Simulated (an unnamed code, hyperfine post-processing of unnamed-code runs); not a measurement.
# Fermi-contact shifts in NaFePO4, part 2 of 2

Wanted: contact shifts and dipolar anisotropies of 31P, 23Na and 17O in paramagnetic NaFePO4 at 330 K.

DFT, PBEsol+U, plane-wave PAW, default files, collinear spin, scalar-relativistic.

So far. Step 2 (The ferromagnetic state): Spin density in the bc plane of the conventional cell at fractional x = 0.000, with atoms of Fe and P and Na and O within 0.2 Å of it.

In doubt: where a d or f shell is part filled, a hybrid can land on a higher state (unnamed code), so the values of those runs are not to be relied on.

## (3) Reversing single moments

Above the ordering point the moments are not free: their couplings set the Weiss constant, which scales every shift. Reversing one ion measures these couplings, and shows at once how much of each shift that ion sends.

The input, input.yaml:

```yaml
crystal:
  lattice:
    - [6.8880655016, 0.0, 0.0]
    - [0.0, 2.7450140001, 4.2671950009]
    - [0.0, -2.7450140001, 4.2671950009]
  atoms:
    - { symbol: Fe, position: [0.7499996386, -3.48396e-05, -3.48396e-05], spin: -3.4 }
    - { symbol: Fe, position: [0.2500003614, -3.48396e-05, -3.48396e-05], spin: 3.4 }
    - { symbol: P, position: [0.5, 0.3336423324, 0.3336423324] }
    - { symbol: P, position: [0.0, 0.6662919696, 0.6662919696] }
    - { symbol: Na, position: [0.0, 0.3171703073, 0.3171703073] }
    - { symbol: Na, position: [0.5, 0.6827693367, 0.6827693367] }
    - { symbol: O, position: [0.3180009673, 0.2282733743, 0.2282733743] }
    - { symbol: O, position: [0.6819990327, 0.2282733743, 0.2282733743] }
    - { symbol: O, position: [0.8180016521, 0.7716607324, 0.7716607324] }
    - { symbol: O, position: [0.1819983479, 0.7716607324, 0.7716607324] }
    - { symbol: O, position: [0.5, 0.6725906791, 0.2075681635] }
    - { symbol: O, position: [0.0, 0.7923623412, 0.3273473361] }
    - { symbol: O, position: [0.5, 0.2075681635, 0.6725906791] }
    - { symbol: O, position: [0.0, 0.3273473361, 0.7923623412] }
magnetization:
  spin_polarized: true
kpoints:
  mp_grid: { grid: [4, 5, 5] }
scf:
  lower_state_search: "off"
  occupations: { method: fermi_dirac, width: 0.02 }
hamiltonian:
  xc: pbesol
  hubbard: [{ species: Fe, l: d, u_eff: 4 }]
output:
  efg:
    contact_densities: true
    quadrupole_moments_barn: { Na: 0.104, O: -0.02558 }
  forces: false
```

Started as:

```sh
dft run input.yaml --threads 4 --pin off --max-ram 8192MiB --backend cpu --events-out ev --progress --plain --runs-dir out
```

Log:

```text
[a pick of lines, long numbers rounded; other set-up, energy and force rows are left out]
[...]
atom   1  Fe V_zz =   +12.671604   η = 0.1593   by run symmetry: allowed
[...]
atom   2  Fe V_zz =   +12.671598   η = 0.1593   by run symmetry: allowed
[...]
atom   3  P  V_zz =    +0.468771   η = 0.9703   by run symmetry: allowed
[...]
atom   4  P  V_zz =    +0.468771   η = 0.9703   by run symmetry: allowed
[...]
atom   5  Na V_zz =    +1.071550   η = 0.7884   by run symmetry: allowed   C_q = +2.6946 MHz
[...]
atom   6  Na V_zz =    +1.071550   η = 0.7884   by run symmetry: allowed   C_q = +2.6946 MHz
[...]
atom   7  O  V_zz =    +9.533201   η = 0.2298   by run symmetry: allowed   C_q = -5.8965 MHz
[...]
atom   8  O  V_zz =    +9.533219   η = 0.2298   by run symmetry: allowed   C_q = -5.8965 MHz
[...]
atom   9  O  V_zz =    +9.533219   η = 0.2298   by run symmetry: allowed   C_q = -5.8965 MHz
[...]
atom  10  O  V_zz =    +9.533201   η = 0.2298   by run symmetry: allowed   C_q = -5.8965 MHz
[...]
atom  11  O  V_zz =    +8.842285   η = 0.3260   by run symmetry: allowed   C_q = -5.4691 MHz
[...]
atom  12  O  V_zz =    +8.842285   η = 0.3260   by run symmetry: allowed   C_q = -5.4691 MHz
[...]
atom  13  O  V_zz =    +8.842285   η = 0.3260   by run symmetry: allowed   C_q = -5.4691 MHz
[...]
atom  14  O  V_zz =    +8.842285   η = 0.3260   by run symmetry: allowed   C_q = -5.4691 MHz
[...]
Occupation matrices written to <dir>
```

Run time: 18 s. Hardware: 4 threads of Intel Xeon Platinum 8488C (Sapphire Rapids), shared host; peak memory 1.1 GiB.

The parallel state has -17820.8837 eV at zero smearing. Each flip reverses one ion with all its periodic images. It gives an energy and, by half the change of the contact field, the share of that set of ions in each shift at 330 K (ppm; atoms of one site can get unlike shares):

```csv
atom reversed,energy (eV),change (meV),P,Na,O(1),O(2)
Fe1,-17820.8916,-7.9,6500,-82,923 / 10700,11800
```

In mean-field theory Θ = ΔE (S + 1) / (6 S k_B): Θ = -23 K. Couplings between an ion and its own images are missing, but in this cell they lie beyond the nearest magnetic neighbours. Θ = 0 is used for the shifts.

## (4) Other levels of theory

Spin transfer to the ligands hangs on how far the functional delocalises the open shell, so other levels show how much the fields depend on it.

Contact fields (T) with all moments parallel; times on 4 threads of Intel Xeon Platinum 8488C (Sapphire Rapids), shared host. PBE0 ran on a 3×4×4 mesh, against 4×5×5 for the first row.

```csv
level,moment (μB),time,P,Na,O(1),O(2)
PBEsol +U Fe 4 eV,8.00,18 s,3.19,-0.0402,2.87,5.81
PBEsol +U Fe 3 eV,8.00,15 s,3.35,-0.0450,3.09,6.19
PBEsol +U Fe 5.3 eV,8.00,19 s,3.00,-0.0348,2.57,5.36
PBE0 (in doubt),8.00,1.8 min,2.92,-0.0893,3.52,6.38
```

## (5) Scaling to the paramagnet

The shift is δ = B · g μB (S + 1) / (3 k_B (T − Θ)) with g = 2; at 330 K and Θ = 0 K one tesla gives 4071 ppm. The anisotropy is a sum over point dipoles on the Fe ions, scaled alike; on atoms bound to Fe, spin in their own p shell adds an anisotropy that this leaves out.

```csv
site,nucleus,δ_iso (ppm),with the calculated Θ,reduced anisotropy (ppm),asymmetry
P,31P,13000,12200,-399,0.26
Na,23Na,-164,-153,430,0.72
O(1),17O,11700,10900,3530,0.03
O(2),17O,23700,22100,-2230,0.20
```

The reduced anisotropy is δ_zz − δ_iso, with zz the principal value farthest from δ_iso. The Weiss constant adds its own doubt: exchange couplings from semilocal functionals with a U can miss even their sign, and a Θ lower by 100 K would lower every shift by 23 %.

31P MAS at 4.7 T (81.1 MHz), 30 kHz, 330 K; contact and dipolar shift alone, no orbital or quadrupolar part; lines under 1.5 % of the strongest are left out. Lines of the NMR spectrum (strongest = 100):

```csv
position (ppm),label,intensity
12265.9,P -2,1.9
12635.9,P -1,7.2
13005.9,P centre,100
13375.9,P +1,10
```

## (6) A run that failed

One trial run was spoilt on purpose (an unknown element).

input.yaml, as its differences from that of step 3:

```diff
@@ -6,4 +6,4 @@
   atoms:
-    - { symbol: Fe, position: [0.7499996386, -3.48396e-05, -3.48396e-05], spin: -3.4 }
-    - { symbol: Fe, position: [0.2500003614, -3.48396e-05, -3.48396e-05], spin: 3.4 }
+    - { symbol: fe, position: [0.7499996386, -3.48396e-05, -3.48396e-05], spin: 4.0 }
+    - { symbol: Fe, position: [0.2500003614, -3.48396e-05, -3.48396e-05], spin: 4.0 }
     - { symbol: P, position: [0.5, 0.3336423324, 0.3336423324] }
@@ -27,2 +27,3 @@
   occupations: { method: fermi_dirac, width: 0.02 }
+  max_iter: 80
 hamiltonian:
@@ -34,2 +35,2 @@
     quadrupole_moments_barn: { Na: 0.104, O: -0.02558 }
-  forces: false
+  forces: true
```

Log:

```text
Error: YAML parse error: error: line 7 column 17: `fe` is not an element symbol (H … Og, case-exact)
 --> <input>:7:17
  |
5 |     - [0.0, -2.7450140001, 4.2671950009]
6 |   atoms:
7 |     - { symbol: fe, position: [0.7499996386, -3.48396e-05, -3.48396e-05], spin: 4…
  |                 ^ `fe` is not an element symbol (H … Og, case-exact)
8 |     - { symbol: Fe, position: [0.2500003614, -3.48396e-05, -3.48396e-05], spin: 4…
9 |     - { symbol: P, position: [0.5, 0.3336423324, 0.3336423324] }
  |
```

It took 0.03 s on 4 threads; peak memory 0.027 GiB.

The program refused it. It gives no fields.

## (7) Summary of results

| Quantity | Value |
| --- | --- |
| spin of Fe | 2.00 |
| Weiss constant, mean field (rough, not used) | -23 K |
| 31P contact shift at 330 K, Θ = 0 K | 13000 ppm |
| 23Na contact shift at 330 K, Θ = 0 K | -164 ppm |
| 17O contact shift at 330 K, Θ = 0 K | 11700, 23700 ppm |

What this shows: At 330 K the Fe moments shift 31P on P by 13000 ppm, 23Na on Na by -164 ppm, 17O on O(1) by 11700 ppm and 17O on O(2) by 23700 ppm, scaled with a pure Curie law. No measured Weiss constant is at hand, and the one from single flips is too rough to scale with, so the shifts are given for a pure Curie law; each 30 K of Θ would move them by about 9 %. The calculated Θ of -23 K would multiply them by 0.93. Over the levels shown that keep the moment and carry no mark, the field at P runs from 3.00 T (PBEsol +U Fe 5.3 eV) to 3.35 T (PBEsol +U Fe 3 eV). 1 further run of this session (trial settings, or flips that did not finish) is not shown. The shift of Na is negative: the spin density at the nucleus is opposite to the Fe moments, the mark of spin polarisation outweighing delocalisation. All this holds only well above the ordering temperature and the strongest exchange, neither of which is computed. The orbital (chemical) shift and the pseudocontact shift from g anisotropy are not included. The moment is taken as spin only; Fe in this state can carry an orbital part, which raises the real effective moment. For anions bound to the magnetic ion the point-dipole anisotropy lacks the spin in their own p orbitals, and their lines are broad and relax fast. The dipole sum is for a spherical crystallite; bulk susceptibility, which broadens real lines, and quadrupolar couplings are left out.

[Logs are printed without paths, hosts, clocks, repeated set-up lines and the standing remarks that a program may print on its own settings, such as how far it seeks lower states.]

[Hosts, paths, dates, database ids (printed as entryN), source tags and the programs' standing remarks are cut or masked in the printed files.]
